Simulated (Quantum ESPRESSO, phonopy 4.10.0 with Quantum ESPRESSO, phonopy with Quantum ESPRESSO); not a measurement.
# LiBe (Pm-3m): linear response and finite displacements, part 4 of 4

Aim: phonons of LiBe (Pm-3m) by perturbation theory and by displaced supercells.

Quantum ESPRESSO 7.5; DFT LDA, scalar-relativistic, plane waves, PseudoDojo norm-conserving pseudopotentials.

So far. Step 9 (Modes with the sum rule): The rule moves no optical mode by more than 0.1 cm⁻¹. Step 13 (A changed mass): The top of the path falls from 578 to 489 cm⁻¹, a ratio of 0.85; a mode of that atom alone would give 0.71. The relaxed cell has a = 2.759 Å (conventional setting).

## Step 16: Force constants by phonopy

Forces over shifts give the constants, and symmetry fills in the rest; only wavevectors that fit the supercell are exact.

This step: DFT LDA, scalar-relativistic, plane waves, PseudoDojo norm-conserving pseudopotentials (phonopy 4.10.0 with Quantum ESPRESSO 7.5).

Input file phonons.py:

```python
import numpy as np
from ase.io import read
from phonopy import Phonopy
from phonopy.structure.atoms import PhonopyAtoms

cell = PhonopyAtoms(symbols=['Li', 'Be'],
                    cell=[[2.75949013, 0.0, 0.0], [0.0, 2.75949013, 0.0], [0.0, 0.0, 2.75949013]],
                    scaled_positions=[[0.0, 0.0, 0.0], [0.5, 0.5, 0.5]])
ph = Phonopy(cell, supercell_matrix=np.diag([2, 2, 2]), primitive_matrix=np.eye(3))
ph.generate_displacements(distance=0.02)
n = len(ph.supercells_with_displacements)
print('displaced supercells:', n, 'of', len(ph.supercell), 'atoms')
forces = np.array([read(f'disp-{i + 1:03d}.out', format='espresso-out').get_forces() for i in range(n)])
ph.forces = forces - forces.mean(axis=1, keepdims=True)
ph.produce_force_constants()
ph.symmetrize_force_constants()
ph.run_mesh([2, 2, 2], is_gamma_center=True)
m = ph.get_mesh_dict()
for q, w, f in zip(m['qpoints'], m['weights'], m['frequencies']):
    print('q', np.round(q, 4), 'weight', w, 'THz', np.round(f, 3))
ph.run_mesh([15, 15, 15], is_gamma_center=True)
ph.run_thermal_properties(temperatures=[100, 300, 600, 900], cutoff_frequency=0.05)
for t, F, S, C in zip(*ph.thermal_properties.thermal_properties):
    print(f'T {t:.0f} K  F {F:.3f} kJ/mol  S {S:.3f} J/K/mol  Cv {C:.3f} J/K/mol')
```

The run is started by

```sh
$ python phonons.py
```

The log of the run:

```text
<dir> DeprecationWarning: get_mesh_dict() is deprecated. Use the mesh property to access the Mesh result object; its qpoints, weights, frequencies, eigenvectors, and group_velocities attributes replace the dict keys.
  m = ph.get_mesh_dict()
displaced supercells: 2 of 16 atoms
q [0. 0. 0.] weight 1 THz [-0.     0.     0.    17.319 17.319 17.319]
q [-0.5  0.   0. ] weight 3 THz [ 3.882 12.137 12.137 13.285 13.285 13.685]
q [-0.5 -0.5  0. ] weight 3 THz [-3.125 -3.125 12.334 13.272 16.614 16.614]
q [-0.5 -0.5 -0.5] weight 1 THz [ 8.329  8.329  8.329 15.497 15.497 15.497]
T 100 K  F 12.740 kJ/mol  S 7.795 J/K/mol  Cv 11.064 J/K/mol
T 300 K  F 8.656 kJ/mol  S 33.135 J/K/mol  Cv 35.641 J/K/mol
T 600 K  F -5.846 kJ/mol  S 61.272 J/K/mol  Cv 44.133 J/K/mol
T 900 K  F -27.144 kJ/mol  S 79.610 J/K/mol  Cv 46.084 J/K/mol
```

Numbers from this step:

```yaml
share_of_modes_beyond_3i_cm_minus1_on_the_dense_interpolated_mesh: 0.0451
lowest_frequency_on_the_path: -104.2 cm⁻¹
highest_optical_zone_centre_mode_no_lo_to_term: 577.7 cm⁻¹
lowest_optical_zone_centre_mode: 577.7 cm⁻¹
lowest_mode_on_the_q_mesh_acoustic_ones_at_the_zone_centre_apart: -104.2 cm⁻¹
```

No LO-TO term; unit eigenvectors of the mass-weighted matrix. The modes at Γ (shares of kinetic energy by element, %):

| mode | frequency (cm⁻¹) | symmetry | Li % | Be % |
| --- | --- | --- | --- | --- |
| 1 | 0.0 | T1u | 44 | 56 |
| 2 | 0.0 | T1u | 44 | 56 |
| 3 | 0.0 | T1u | 44 | 56 |
| 4 | 577.7 | T1u | 56 | 44 |
| 5 | 577.7 | T1u | 56 | 44 |
| 6 | 577.7 | T1u | 56 | 44 |

Frequencies (cm⁻¹) at each irreducible wavevector; negative means imaginary. Frequencies by wavevector:

| q (fractions) | star | mode 1 | mode 2 | mode 3 | mode 4 | mode 5 | mode 6 |
| --- | --- | --- | --- | --- | --- | --- | --- |
| 0 0 0 | 1 | 0 | 0 | 0 | 577.7 | 577.7 | 577.7 |
| -0.5 0 0 | 3 | 129.5 | 404.8 | 404.8 | 443.1 | 443.1 | 456.5 |
| -0.5 -0.5 0 | 3 | -104.2 | -104.2 | 411.4 | 442.7 | 554.2 | 554.2 |
| -0.5 -0.5 -0.5 | 1 | 277.8 | 277.8 | 277.8 | 516.9 | 516.9 | 516.9 |

Phonopy, no LO-TO term. Phonon branches along the path, in cm⁻¹:

| point | branch 1 | branch 2 | branch 3 | branch 4 | branch 5 | branch 6 |
| --- | --- | --- | --- | --- | --- | --- |
| Γ | 0 | 0 | 0 | 578 | 578 | 578 |
| halfway | 94 | 234 | 234 | 520 | 540 | 540 |
| X | 130 | 405 | 405 | 443 | 443 | 456 |
| halfway | -42 | 242 | 424 | 428 | 506 | 525 |
| M | -104 | -104 | 411 | 443 | 554 | 554 |
| halfway | -82 | 306 | 307 | 458 | 511 | 557 |
| Γ | 0 | 0 | 0 | 578 | 578 | 578 |
| halfway | 211 | 211 | 316 | 472 | 528 | 528 |
| R | 278 | 278 | 278 | 517 | 517 | 517 |
| halfway | 105 | 268 | 352 | 466 | 509 | 538 |
| X | 130 | 405 | 405 | 443 | 443 | 456 |
| jump to R | 278 | 278 | 278 | 517 | 517 | 517 |
| halfway | 171 | 171 | 370 | 467 | 540 | 540 |
| M | -104 | -104 | 411 | 443 | 554 | 554 |

The phonon branches as a text plot (rows in cm⁻¹):

```
    563 |***          *****************                        **
    535 |   **      ***  *   ***    *  **  ***  *******    ****
    507 |   ***    **     *   *      *   *************    **
    478 |     *  ***       ***        * *         *** ***   **
    450 |      ****   *****            *             *****    * *
    421 |        *********                                    ***
    393 |      **         *                           ****
    365 |        *         *                        ** *     *
    336 |     *   *         *          *           *        *
    308 |                             * *        **   *    *
    279 |    *     *        **           * ******   **    *
    251 |                  * **      *   *****  ****       *
    223 |   *                 *         *        *
    194 |           *          *                  *         *
    166 |  *              *    *    *  *                     *
    137 |      **    *          *     *            *     *
    109 |    **  **             *    *              *  **
     80 | ***            *         **                *        *
     52 |*         *             *                    *
     24 |**                        *
     -5 |                        **
    -33 |             *         *
    -62 |           *        ***
    -90 |            ********                                  **
         Γ      X      M          Γ            R        X|R     M
```

The phonon density of states has structure finer than the step of the table below, so its rows give means over 25 cm⁻¹, whole bins alone (the curve runs from -114 to 605 cm⁻¹). Peaks (cm⁻¹: height): Be -59.8: 0.0032, 57.8: 0.00634, 261.3: 0.00873, 306.5: 0.00841, 333.7: 0.0115, 541.7: 0.0105; Li 460.3: 0.0213, 537.2: 0.0299.

Phonopy on the run's constants, 21x21x21 mesh, Gaussian sigma 5.1 cm-1. Table of phonon density of states by wavenumber; means over each step; values in 1/cm⁻¹/cell:

| wavenumber (cm⁻¹) | Be | Li |
| --- | --- | --- |
| -100 | 0.00139 | 4.2e-4 |
| -75 | 0.00249 | 8.2e-4 |
| -50 | 0.00278 | 9.3e-4 |
| -25 | 0.00136 | 5.0e-4 |
| 0 | 3.5e-4 | 1.7e-4 |
| 25 | 0.00158 | 6.4e-4 |
| 50 | 0.00442 | 0.00140 |
| 75 | 0.00538 | 0.00151 |
| 100 | 0.00445 | 0.00121 |
| 125 | 0.00353 | 9.2e-4 |
| 150 | 0.00307 | 9.9e-4 |
| 175 | 0.00365 | 0.00115 |
| 200 | 0.00402 | 0.00116 |
| 225 | 0.00532 | 0.00160 |
| 250 | 0.00699 | 0.00187 |
| 275 | 0.00683 | 0.00189 |
| 300 | 0.00731 | 0.00181 |
| 325 | 0.00851 | 0.00180 |
| 350 | 0.00728 | 0.00191 |
| 375 | 0.00566 | 0.00168 |
| 400 | 0.00478 | 0.00195 |
| 425 | 0.00226 | 0.00282 |
| 450 | 0.00293 | 0.0146 |
| 475 | 0.00310 | 0.0163 |
| 500 | 0.00434 | 0.0153 |
| 525 | 0.00697 | 0.0228 |
| 550 | 0.00789 | 0.0199 |
| 575 | 0.00134 | 0.00203 |

The path and the densities of states were interpolated afterwards from the same force constants.

## Step 17: Side by side: QE ph.x and QE displaced cells

Numbers from this step:

```yaml
root_mean_square_difference: 0.07 cm⁻¹
largest_difference: 0.1 cm⁻¹
root_mean_square_difference_on_the_path: 0.1 cm⁻¹
largest_difference_on_the_path: 0.1 cm⁻¹
```

The 12 of 21 modes that differ most. Frequencies side by side:

| q (reciprocal lattice) | mode | QE ph.x (cm⁻¹) | QE displaced cells (cm⁻¹) |
| --- | --- | --- | --- |
| 0 0 0 | 4 | 577.8 | 577.7 |
| 0 0 0 | 5 | 577.8 | 577.7 |
| 0 0 0 | 6 | 577.8 | 577.7 |
| 0 0 -0.5 | 1 | 129.4 | 129.5 |
| 0 0 -0.5 | 4 | 443.2 | 443.1 |
| 0 0 -0.5 | 5 | 443.2 | 443.1 |
| 0 -0.5 -0.5 | 3 | 411.5 | 411.4 |
| -0.5 -0.5 -0.5 | 1 | 277.8 | 277.8 |
| -0.5 -0.5 -0.5 | 2 | 277.8 | 277.8 |
| -0.5 -0.5 -0.5 | 4 | 517 | 516.9 |
| -0.5 -0.5 -0.5 | 5 | 517 | 516.9 |
| -0.5 -0.5 -0.5 | 6 | 517 | 516.9 |

The two runs side by side. Further quantities:

| quantity | QE ph.x | QE displaced cells |
| --- | --- | --- |
| CPU time (s, shared host) | 960 | 980 |

The interpolated bands of the two lie on top of each other.

At the solved wavevectors the largest difference (acoustic modes at Γ apart) is 0.02 % of the highest mode.

## Step 18: What came out

| Item | Value |
| --- | --- |
| space group after relaxation | Pm-3m |
| volume per atom | 10.5 Å³ |
| highest optical zone-centre mode (no LO-TO term) | 577.8 cm⁻¹ |
| q mesh | 2×2×2 |
| lowest mode on the q mesh (acoustic ones at the zone centre apart) | -104.3 cm⁻¹ |
| imaginary modes on the q mesh | yes |

QE ph.x and QE displaced cells agree to 0.10 cm⁻¹ (0.02 % of the highest mode compared) on all solved modes but the acoustic ones at Γ, without the LO-TO term. LiBe (Pm-3m) is unstable: a mode solved on the 2×2×2 mesh is imaginary, 104i cm⁻¹; its spectrum reaches 578 cm⁻¹. At the LDA level the optical modes of LiBe (Pm-3m) at the zone centre lie at 578 cm⁻¹. The most unstable solved mode lies at q = (0, -0.5, -0.5), on the zone boundary, so the distortion that it points to doubles the cell. These are harmonic frequencies at zero temperature: anharmonic shifts and linewidths and thermal expansion are left out. In a metal the frequencies hang on the k mesh and the smearing, most of all near Kohn anomalies. The runs are without spin polarisation, although the cell has an odd electron count or an open d or f shell, so a magnetic state was not tested. The q mesh stands for a supercell only 5.5 Å across, so branches between the solved wavevectors are rough. The structure comes from a database and need not be the phase that is stable at ambient conditions.

Measured cost of this study's runs, whether or not they are used above (LDA, LiBe, cutoff 88 Ry), on shared hosts:

| program | run | atoms | k-mesh | q-mesh | supercell | hardware | runs | wall time |
| --- | --- | --- | --- | --- | --- | --- | --- | --- |
| Quantum ESPRESSO's pw.x | SCF | 2 | 6×6×6 | – | – | 4 MPI ranks of Arm Neoverse N1 | 1 | 1.7 s |
| Quantum ESPRESSO's pw.x | cell relaxation | 2 | 12×12×12 | – | – | 4 MPI ranks of Arm Neoverse N1 | 1 | 21 s |
| Quantum ESPRESSO's pw.x | SCF | 2 | 12×12×12 | – | – | 4 MPI ranks of Arm Neoverse N1 | 1 | 4.7 s |
| Quantum ESPRESSO's ph.x | phonons by linear response | 2 | 12×12×12 | 2×2×2 | – | 4 MPI ranks of Arm Neoverse N1 | 1 | 3.9 min |
| Quantum ESPRESSO's q2r.x | real-space force constants | 2 | 12×12×12 | 2×2×2 | – | 1 thread of Arm Neoverse N1 | 1 | 0.48 s |
| Quantum ESPRESSO's matdyn.x | phonon dispersion | 2 | 12×12×12 | 2×2×2 | – | 1 thread of Arm Neoverse N1 | 4 | 0.47 to 0.48 s each |
| Quantum ESPRESSO's matdyn.x | phonon density of states | 2 | 12×12×12 | 2×2×2 | – | 1 thread of Arm Neoverse N1 | 1 | 11 s |
| Quantum ESPRESSO's dynmat.x | zone-centre modes, IR and Raman | 2 | 12×12×12 | – | – | 1 thread of Arm Neoverse N1 | 2 | 0.46 to 0.48 s each |
| Quantum ESPRESSO's pw.x | SCF | 16 in the unit cell | 6×6×6 | – | 2×2×2 | 1 thread of Arm Neoverse N1 | 2 | 8.2 min each |

Each time is that of one step. Some steps read the files of earlier runs, which need not all be listed here.

[Host names and launcher messages were left out of these logs when they were recorded.]

[Logs are printed without paths, hosts, clocks, repeated set-up lines and the standing remarks that a program may print on its own settings, such as how far it seeks lower states.]

[Hosts, paths, dates, database ids (printed as entryN), source tags and the programs' standing remarks are cut or masked in the printed files.]
